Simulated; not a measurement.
# Bands by layer and vacuum level of trilayer H-MoTe2

Wanted: the bands by layer, the work function or ionisation potential, and valence spectra of trilayer H-MoTe2. Spin–orbit coupling is left out of the bands unless a step names it.

Calculated with an electronic-structure code; DFT, PBEsol, plane-wave PAW, default files, scalar-relativistic.

This is a report of a sequence of runs, with most program output left out.

**1. Set-up**

The cell holds 9 atoms: 6 Te and 3 Mo. Cell: a = 3.518 Å, b = 3.518 Å, c = 32.579 Å, α = 90.0°, β = 90.0°, γ = 120.0°. It derives from Te2Mo. How the cell was made: sheets cut from a layered crystal; 3 sheets; fields of 0 to 0.4 V/Å follow. Regions: L1, 1 atom (1 Te); L2, 1 atom (1 Mo); L3, 1 atom (1 Te); mid, 1 atom (1 Mo); rest, 5 atoms (4 Te and 1 Mo). Vacuum lies along c.

**2. Relaxation**

Levels and vacuum steps follow bond lengths, so the atoms are relaxed first. A dispersion term is on, which sets the spacing of the sheets.

input.yaml reads:

```yaml
crystal:
  lattice:
    - [3.5182, 0.0, 0.0]
    - [-1.7591, 3.046850576, 0.0]
    - [0.0, 0.0, 32.5787888]
  atoms:
    - { symbol: Te, position: [0.666666667, 0.333333333, 0.769788863] }
    - { symbol: Mo, position: [0.333333333, 0.666666667, 0.714458556] }
    - { symbol: Te, position: [0.666666667, 0.333333333, 0.659128249] }
    - { symbol: Te, position: [0.333333333, 0.666666667, 0.555330307] }
    - { symbol: Mo, position: [0.666666667, 0.333333333, 0.5] }
    - { symbol: Te, position: [0.333333333, 0.666666667, 0.444669693] }
    - { symbol: Te, position: [0.666666667, 0.333333333, 0.340871751] }
    - { symbol: Mo, position: [0.333333333, 0.666666667, 0.285541444] }
    - { symbol: Te, position: [0.666666667, 0.333333333, 0.230211137] }
kpoints:
  mp_grid: { grid: [6, 6, 1] }
scf:
  occupations: { method: fermi_dirac, width: 0.02 }
  n_extra_bands: 9
hamiltonian:
  xc: pbesol
  pseudopotentials: { kind: paw }
  dispersion: d3bj
output:
  forces: true
  write_potential: true
  volumetric_format: []
relax:
  f_tol: 0.03
  max_steps: 45
```

On the command line:

```console
$ dft run input.yaml --threads 4 --pin off --max-ram 11264MiB --backend cpu --events-out ev --progress --plain --runs-dir out
```

The job ended after 19 s (4 threads of Intel Xeon Platinum 8375C at 2.90GHz (Ice Lake), shared host; peak memory 1 GiB; 72 s of CPU time).

Step by step:

```csv
step,energy less that of the first step (eV),largest force component (eV/Å)
1,0.0000,0.2478
2,-0.0503,0.3428
3,-0.1108,0.1081
4,-0.1174,0.0271
5,-0.1174,0.0271
```

The run keeps the 12 symmetry operations that it works with, so distortions that break them were not tested.

The atoms that moved most (Å):

```csv
atom,dx,dy,dz,length
Te9,0.000,0.000,0.411,0.411
Te1,0.000,0.000,-0.411,0.411
Mo8,0.000,0.000,0.392,0.392
Mo2,0.000,0.000,-0.392,0.392
Te7,0.000,0.000,0.376,0.376
Te3,0.000,0.000,-0.376,0.376
Te6,0.000,0.000,0.021,0.021
Te4,0.000,0.000,-0.021,0.021
```

The relaxed structure:

```cif
data_structure
_symmetry_space_group_name_H-M 'P 1'
_symmetry_Int_Tables_number 1
_cell_length_a 3.5182
_cell_length_b 3.5182
_cell_length_c 32.5788
_cell_angle_alpha 90.000
_cell_angle_beta 90.000
_cell_angle_gamma 120.000
_cell_volume 349.23
loop_
_atom_site_label
_atom_site_type_symbol
_atom_site_fract_x
_atom_site_fract_y
_atom_site_fract_z
_atom_site_occupancy
Te1 Te 0.66667 0.33333 0.75716 1
Mo2 Mo 0.33333 0.66667 0.70244 1
Te3 Te 0.66667 0.33333 0.64759 1
Te4 Te 0.33333 0.66667 0.55469 1
Mo5 Mo 0.66667 0.33333 0.50000 1
Te6 Te 0.33333 0.66667 0.44531 1
Te7 Te 0.66667 0.33333 0.35241 1
Mo8 Mo 0.33333 0.66667 0.29756 1
Te9 Te 0.66667 0.33333 0.24284 1
```

A gap read on the k-mesh alone can miss the band edges.

This step gave:

| Item | Value |
| --- | --- |
| free energy | -56108.1974 eV |
| Fermi energy | 6.837 eV |
| symmetry operations | 12 |
| gap on the k-mesh | 0.4824 eV |
| ionisation potential, upper face | 4.413 eV |
| upper vacuum level less the lowest empty level (Kohn–Sham affinity) | 3.931 eV |
| ionisation potential, lower face | 4.413 eV |

The relaxation ends 13 meV an atom lower, with a largest force component of 0.027 eV/Å.

**3. Layer-resolved bands, DOS and potential**

The main run: bands along the zone's path, each state's share in the top and middle regions, the DOS and the planar potential.

input.yaml reads:

```yaml
crystal:
  lattice:
    - [3.5182000002, 0.0, 0.0]
    - [-1.7591000001, 3.0468505758, 0.0]
    - [0.0, 0.0, 32.5787888]
  atoms:
    - { symbol: Te, position: [0.6666666667, 0.3333333333, 0.7571584594] }
    - { symbol: Mo, position: [0.3333333333, 0.6666666667, 0.7024391208] }
    - { symbol: Te, position: [0.6666666667, 0.3333333333, 0.6475914288] }
    - { symbol: Te, position: [0.3333333333, 0.6666666667, 0.5546928925] }
    - { symbol: Mo, position: [0.6666666667, 0.3333333333, 0.5] }
    - { symbol: Te, position: [0.3333333333, 0.6666666667, 0.4453071075] }
    - { symbol: Te, position: [0.6666666667, 0.3333333333, 0.3524085712] }
    - { symbol: Mo, position: [0.3333333333, 0.6666666667, 0.2975608792] }
    - { symbol: Te, position: [0.6666666667, 0.3333333333, 0.2428415406] }
kpoints:
  mp_grid: { grid: [12, 12, 1] }
scf:
  occupations: { method: fermi_dirac, width: 0.02 }
  n_extra_bands: 13
hamiltonian:
  xc: pbesol
  pseudopotentials: { kind: paw }
output:
  forces: true
  write_potential: true
  volumetric_format: []
  dos:
    projected: true
    de: 0.05
    e_range: [-30, 12]
    method: { smearing: { sigma: 0.12, scheme: gaussian } }
  eigenstates:
    kpoints:
      - [0.33333333, 0.33333333, 0.0]
      - [0.31666667, 0.31666667, 0.0]
      - [0.3, 0.3, 0.0]
      - [0.28333333, 0.28333333, 0.0]
      - [0.26666667, 0.26666667, 0.0]
      - [0.25, 0.25, 0.0]
      # [... 40 more points ...]
      - [0.36666667, 0.26666667, 0.0]
      - [0.35, 0.3, 0.0]
    e_range: [-8.0, 6.0]
    unfold:
      supercell_matrix: [[1, 0, 0], [0, 1, 0], [0, 0, 1]]
      layers:
        axis: 3
        edges: [0.120062, 0.324985, 0.417856, 0.582144, 0.675014, 0.879937]
```

It took 38 s on 4 threads; peak memory 1.7 GiB; 2.5 min of CPU time.

Numbers from this step:

| Property | Result |
| --- | --- |
| free energy | -56103.9059 eV |
| Fermi energy | 6.807 eV |
| gap on the k-mesh | 0.4326 eV |
| zero of energy | valence-band maximum |
| share of occupied states in no projected shell | 0.0112 of the occupied states in the window |
| ionisation potential, upper face | 4.415 eV |
| upper vacuum level less the lowest empty level (Kohn–Sham affinity) | 4.035 eV |
| ionisation potential, lower face | 4.415 eV |
| gap on the path | 0.38 eV |

A(k,E), total over k along the path and E. Zero: valence-band maximum.

Values in eV⁻¹, 12 rows by 16 columns, each cell a mean:
```
2.2 2.0 2.1 2.6 3.1 4.7 7.9 5.8 3.5 3.2 4.1 4.4 5.1 3.7 2.3 2.2
4.3 2.3 2.3 2.4 5.2 7.7 4.7 6.8 7.4 4.1 2.2 1.4 1.3 2.7 2.9 4.3
2.6 6.0 5.4 5.9 4.4 0.4 0.2 0.2 1.7 5.2 6.1 6.1 5.8 6.0 5.6 2.4
2.9 1.4 1.7 1.5 0.3 1.0 2.1 1.7 0.3 0.2 0.4 0.4 0.5 0.4 1.2 3.0
3.2 3.0 2.5 1.6 2.8 2.2 0.7 1.3 2.5 1.2 0.6 2.2 2.9 3.0 3.1 3.2
0.6 1.9 4.0 6.2 6.5 7.1 8.3 7.8 7.8 8.4 7.3 5.1 4.0 2.8 1.3 0.6
3.0 2.5 3.2 3.8 5.3 7.3 6.8 7.2 5.3 3.6 4.9 4.9 4.8 4.3 3.9 3.1
4.1 5.8 4.4 5.1 4.7 1.5 1.0 1.2 3.1 4.4 2.0 2.1 2.7 3.8 5.2 4.2
5.4 3.8 5.1 3.9 1.2 0.3 0.1 0.2 0.8 2.7 4.3 2.4 2.1 2.3 2.5 5.3
6.4 5.3 3.2 2.0 1.6 1.6 1.3 1.5 1.6 1.6 3.3 4.0 2.9 3.2 4.9 6.3
0.2 0.2 0.1 0.1 0.8 1.2 2.1 1.6 1.2 0.5 0.2 1.8 3.0 3.1 1.5 0.2
0.1 0.0 0.0 0.0 0.0 0.1 0.1 0.1 0.0 0.0 0.0 0.1 0.1 0.1 0.1 0.1
```
Columns: k along the path (Å⁻¹) from 0 to 2.82; rows upwards: E (eV) from -7.51 to 3.44.

A(k,E), top over k along the path and E. Zero: valence-band maximum.

Ten even steps from '0' (0.01 eV⁻¹) to '9' (3.64 eV⁻¹), each cell a mean:
```
222111211000210012223344322222
000111112369996421112222331000
210010112363126431111110121012
344111235510000454310000013543
123776653000000024456554454221
454222210000000000112233333454
100001000000000000000000000001
100000000000000000000000000001
334321001000000010000222333433
000124665558996554555444200000
001221134553235576543210220100
322102214479898423332223243223
000132232430002520023333212100
333522324110001143100000123333
234234441000000003422222222432
331123210000000001232111111123
212322101110001110122100000012
443221111100000111112122233454
000000000011111100000211122100
000000000000000000000011100000
000000000000000000000000000000
000000000000000000000000000000
```
Columns: k along the path (Å⁻¹) from 0 to 2.82; rows upwards: E (eV) from -7.51 to 3.44.

A(k,E), middle over k along the path and E. Zero: valence-band maximum.

Ten even steps from '_' (0.0 eV⁻¹) to '@' (4.0 eV⁻¹), each cell a mean:
```
--::..______..::::____..--..____::::::::--::::::::..__..----
______..........::==##%%%%%%++==::::----::::::--::::::..____
........::::::::--++%%**++**@@##==--..__....::..::::::......
++==--......::==**++::______..==**++--::__________..::--++++
__..--++++==++----______________..--==++++++======++++::..__
==++==--::..::::____________________..::----====------++++==
..______......________......______________________________..
..________________::--::::::--::________________________....
----==::....__..--..__________..--..______::::::::----------
______..--++##**==----++##**==--::--++**++++++++::..________
__....::--....====++++++--==****%%##**----::..__::--....____
----::..__----::**####@@@@@@##**--==++----::------==--::----
__....::++==::==::====______--==::..__--======--::..::::..__
----::==::..----==::............==--::____......::--==::::--
..::--....----++..______________..------::::::......::==::..
++**==--==----..__________________..--................--++++
--....----::____......______......__..==--..____________..--
####++==--::..______________________..::::--------==--++**##
____..________....______________......__::::....::::----..__
__________________..............____________::::::::..______
____________________________________________________________
____________________________________________________________
```
Columns: k along the path (Å⁻¹) from 0 to 2.82; rows upwards: E (eV) from -7.51 to 3.44.

Peaks of A(k,E) at the labelled points: for each region the eleven nearest the zero at most, each over 6 % of that point's highest, and the highest may be left out; weight and spread sum the levels within three half widths or 0.3 eV, so near peaks share levels. Peaks of the spectral function, the first 40 of 97 rows:

```csv
point,weight on,E (eV),A (1/eV),weight near the peak,rms spread of levels (eV)
K,total,-3.07,7.556,2,0.055
K,total,-2.33,7.442,3,0.084
K,total,-2.17,10.01,3,0.084
K,total,-0.77,7.3,3,0.116
K,total,-0.63,7.853,3,0.116
K,total,-0.49,7.298,3,0.116
K,total,0.55,19.09,4,0.102
K,total,0.79,7.206,4,0.102
K,total,1.29,6.512,1,0
K,total,1.83,8.488,4,0.078
K,total,1.97,14.25,4,0.078
K,top,-2.33,2.313,0.656,0.098
K,top,-2.13,2.014,0.656,0.098
K,top,-0.75,1.471,0.885,0.1
K,top,-0.63,3.078,0.885,0.1
K,top,-0.49,2.134,0.885,0.1
K,top,0.55,5.871,1.1,0.086
K,top,0.79,1.457,1.1,0.086
K,top,1.29,2.27,0.354,0
K,top,1.83,1.894,1.073,0.08
K,top,1.99,3.758,1.073,0.08
K,top,2.03,3.722,1.073,0.08
K,middle,-3.19,2.29,0.692,0.054
K,middle,-3.07,2.891,0.692,0.054
K,middle,-2.19,4.539,0.854,0.04
K,middle,-0.77,3.684,0.964,0.138
K,middle,-0.49,2.533,0.964,0.138
K,middle,0.53,6.283,1.403,0.111
K,middle,0.79,2.832,1.403,0.111
K,middle,1.29,0.454,0.054,0
K,middle,1.83,3.517,1.313,0.056
K,middle,1.95,6.008,1.313,0.056
K,middle,3.33,4.626,0.83,0.052
Γ,total,-3.25,6.422,1,0
Γ,total,-2.29,39.81,7,0.018
Γ,total,-1.47,33.54,8,0.09
Γ,total,-1.21,8.303,8,0.09
Γ,total,-0.03,9.738,2,0.028
Γ,total,2.49,19.66,8,0.133
Γ,total,2.65,16.93,10,0.183
```

The DOS has structure finer than the step of the table below, so its rows give means over 1 eV, whole bins alone (the curve runs from -15.4 to 3.22 eV). Peaks (eV: height): total -3.0: 10.4, -1.9: 13.8, -1.2: 10.7, 1.3: 13.0; Te 5p -5.2: 6.31, -3.6: 5.49, -3.0: 5.29, -1.9: 7.09; Mo 4d -3.0: 4.58, -1.9: 6.09, -1.2: 6.24, 1.1: 9.03; Te 5s -11.1: 7.71; Mo 5s -12.9: 0.498, -12.5: 0.501, -12.1: 0.396, -5.5: 0.356.

* holds the states left over by the projection beside any projected weight of its own. DOS against E, zero at the valence-band maximum; means over each step; values in states/eV/cell:

```csv
E (eV),total,Te 5p,Mo 4d,Te 5s,Mo 5s,Mo 5p*,Te 4d
-14,0.0702,0.00107,3.8e-4,0.0432,0.0255,5.3e-5,9.3e-7
-13,1.52,0.0796,0.0193,1.01,0.406,0.00497,7.9e-5
-12,4.36,0.291,0.207,3.47,0.356,0.0331,4.9e-4
-11,6.05,0.193,0.680,5.05,0.0931,0.0366,6.9e-4
-10,0.00241,1.3e-5,3.9e-4,0.00201,0,2.6e-6,6.7e-8
-9,0,0,0,0,0,0,0
-8,0,0,0,0,0,0,0
-7,0.0112,0.00826,0.00155,3.1e-4,9.9e-4,6.7e-5,2.3e-6
-6,2.87,2.08,0.479,0.0722,0.203,0.0294,0.00105
-5,6.46,4.49,1.54,0.169,0.183,0.0753,0.00286
-4,7.14,4.44,1.99,0.384,0.208,0.117,0.00395
-3,7.51,4.03,3.06,0.203,0.0833,0.130,0.00505
-2,10.1,5.27,4.33,0.252,0.0672,0.212,0.00528
-1,7.49,3.00,4.17,0.0980,0.0597,0.170,0.00293
0,0.648,0.273,0.317,0.0310,0.00928,0.0176,2.2e-4
1,9.62,2.50,6.43,0.167,0.182,0.337,0.00356
2,7.00,3.26,3.11,0.208,0.0454,0.361,0.00330
```

This run's widths, added to any smearing of the DOS itself: Gaussian 0.35 eV, Lorentzian 0.05 eV. Table of intensity by binding energy, zero at the valence-band maximum; values in % of the maximum within 13 eV:

```csv
binding energy (eV),21.2 eV,100 eV,150 eV,1486.7 eV,5414.7 eV
-1,0.302,0.199,0.307,0.300,0.171
0,3.43,2.29,3.42,3.85,2.54
1,87.6,48.7,86.8,76.9,36.0
2,98.6,66.0,98.6,98.6,57.3
3,71.1,47.4,71.0,71.6,41.9
4,48.3,43.8,51.3,58.6,42.4
5,45.9,40.3,46.8,55.2,40.0
6,14.6,14.2,14.7,20.5,16.7
7,0.342,0.343,0.384,0.464,0.364
8,0.152,0.212,0.221,0.248,0.214
9,0.105,0.266,0.243,0.263,0.266
10,0.138,0.770,0.634,0.663,0.762
11,12.9,91.4,73.3,75.4,89.9
12,-,50.3,37.3,41.1,51.9
13,-,15.3,11.1,12.7,16.5
14,-,0.423,0.327,0.379,0.473
15,-,0.129,0.106,0.116,0.133
```

Maxima picked by a test of local sharpness, so broad peaks and shoulders can be missing; peaks within 0.45 eV of a curve's cut are left out. Valence peaks, by row:

```csv
photon energy (eV),binding energy (eV),height (% of the maximum within 13 eV),main shell,its share (%)
21.2,5.207,53.59,Mo 4d,51.66
21.2,3.557,59.05,Mo 4d,62.88
21.2,2.957,71.99,Mo 4d,72.99
21.2,1.957,100,Mo 4d,72.23
21.2,1.157,94.43,Mo 4d,81.73
100,11.16,100,Te 5s,93.01
100,5.207,46.91,Te 5p,69.9
100,3.607,50.45,Te 5p,58.3
100,3.007,47.71,Te 5p,52.35
100,1.957,67.08,Te 5p,53.11
100,1.157,53.62,Mo 4d,52.88
150,11.16,79.07,Te 5s,82.27
150,5.207,53.99,Mo 4d,50.57
150,3.607,62.41,Mo 4d,58.04
150,2.957,71.77,Mo 4d,71.55
150,1.957,100,Mo 4d,70.68
150,1.157,93.82,Mo 4d,80.76
1487,11.16,82.74,Te 5s,86.36
1487,5.207,65.65,Te 5p,67.2
1487,3.607,67.44,Te 5p,54.78
1487,3.007,72.14,Mo 4d,49.09
1487,1.957,100,Mo 4d,49.34
1487,1.157,83.41,Mo 4d,63.07
5415,11.16,100,Te 5s,95.75
5415,5.257,48.44,Te 5p,85.5
5415,3.657,46.2,Te 5p,74.31
5415,3.007,42.19,Te 5p,74.72
5415,1.957,58.1,Te 5p,75.38
```

The planar mean, electrostatic potential oscillates, so the rows of the table below give means over windows of 1 Å about each position, cut where the curve ends. Its maxima inside the range that stand out by 2 % of the span (Å: eV): 8.0: -0.264, 11.4: -0.249, 13.0: 2.61, 14.5: -0.212, 18.1: -0.212, 19.5: 2.61, 21.1: -0.249, 24.6: -0.264. Its minima: 7.4: -3.69, 9.7: -14.9, 12.0: -3.76, 13.9: -3.81, 16.4: -14.7, 18.7: -3.81, 20.6: -3.76, 22.9: -14.9, 25.2: -3.69.

From the valence-band maximum. Planar mean, electrostatic potential against z; means over each step:

z (Å), planar mean, electrostatic potential (eV) and a bar from the least value:
```
        0        4.4 ##############################
        1        4.4 ##############################
        2        4.4 ##############################
        3        4.4 ##############################
        4        4.4 ##############################
        5        4.4 ##############################
        6        4.0 #############################
        7       -0.7 #####################
        8       -2.0 ###################
        9       -8.0 ########
       10      -11.4 ##
       11       -3.6 ################
       12       -2.1 ###################
       13        1.8 #########################
       14       -2.1 ##################
       15       -3.7 ################
       16      -11.6 ##
       17       -7.9 ########
       18       -2.0 ###################
       19       -0.8 #####################
       20        0.2 #######################
       21       -1.9 ###################
       22       -6.4 ###########
       23      -12.6 
       24       -4.7 ##############
       25       -2.0 ###################
       26        2.2 ##########################
       27        4.3 ##############################
       28        4.4 ##############################
       29        4.4 ##############################
       30        4.4 ##############################
       31        4.4 ##############################
       32        4.4 ##############################
```

Shapes are the site's partial DOS without matrix elements, which overweights lines from ligand s bands. Table of intensity, Mo L-beta2 by emission energy less the core level's binding energy, zero at the valence-band maximum; read off at these points:

```csv
emission energy less the core level's binding energy (eV),"intensity, Mo L-beta2 (% of the unpolarised maximum)"
-15.00,1.68
-14.50,1.99
-14.00,2.44
-13.50,3.14
-13.00,4.24
-12.50,5.98
-12.00,8.47
-11.50,11.0
-11.00,11.7
-10.50,9.56
-10.00,7.27
-9.50,6.19
-9.00,6.04
-8.50,6.53
-8.00,7.63
-7.50,9.52
-7.00,12.7
-6.50,18.1
-6.00,26.4
-5.50,36.5
-5.00,45.1
-4.50,52.8
-4.00,62.5
-3.50,73.8
-3.00,85.0
-2.50,94.3
-2.00,99.7
-1.88,100.0
-1.50,97.1
-1.00,83.5
-0.50,59.8
0.00,38.0
0.50,24.3
1.00,16.5
```

Sums over each group's atoms; left-over states aren't shared out by site. Site centres, by row:

```csv
group,element,shell,occupied states,centre of occupied part (eV),centre up to the window's top (eV)
layer 1,Te,5s,1.794,-10.69,-10.08
layer 1,Te,5p,4.019,-3.418,-1.949
layer 1,Te,4d,0.003604,-3.543,-1.986
layer 2,Mo,5s,0.5629,-8.493,-7.136
layer 2,Mo,4d,5.535,-3.058,-1.133
layer 3,Te,5s,1.796,-10.68,-10.04
layer 3,Te,5p,4.015,-3.593,-2.13
layer 3,Te,4d,0.003791,-3.551,-2.033
middle,Mo,5s,0.5642,-8.496,-6.91
middle,Mo,4d,5.543,-3.071,-1.182
other layers,Te,5s,7.181,-10.69,-10.06
other layers,Te,5p,16.05,-3.559,-2.113
other layers,Te,4d,0.01507,-3.551,-2.042
other layers,Mo,5s,0.5629,-8.493,-7.136
other layers,Mo,4d,5.535,-3.058,-1.133
```

(Continued in part 2 of 2.)

[Logs are printed without paths, hosts, clocks, repeated set-up lines and the standing remarks that a program may print on its own settings, such as how far it seeks lower states.]

[Hosts, paths, dates, database ids (printed as entryN), source tags and the programs' standing remarks are cut or masked in the printed files.]

[Maps of the electrostatic potential energy from the program leave out the sawtooth potential of an applied field or a dipole correction, so their vacuum need not be flat; work functions include it.]
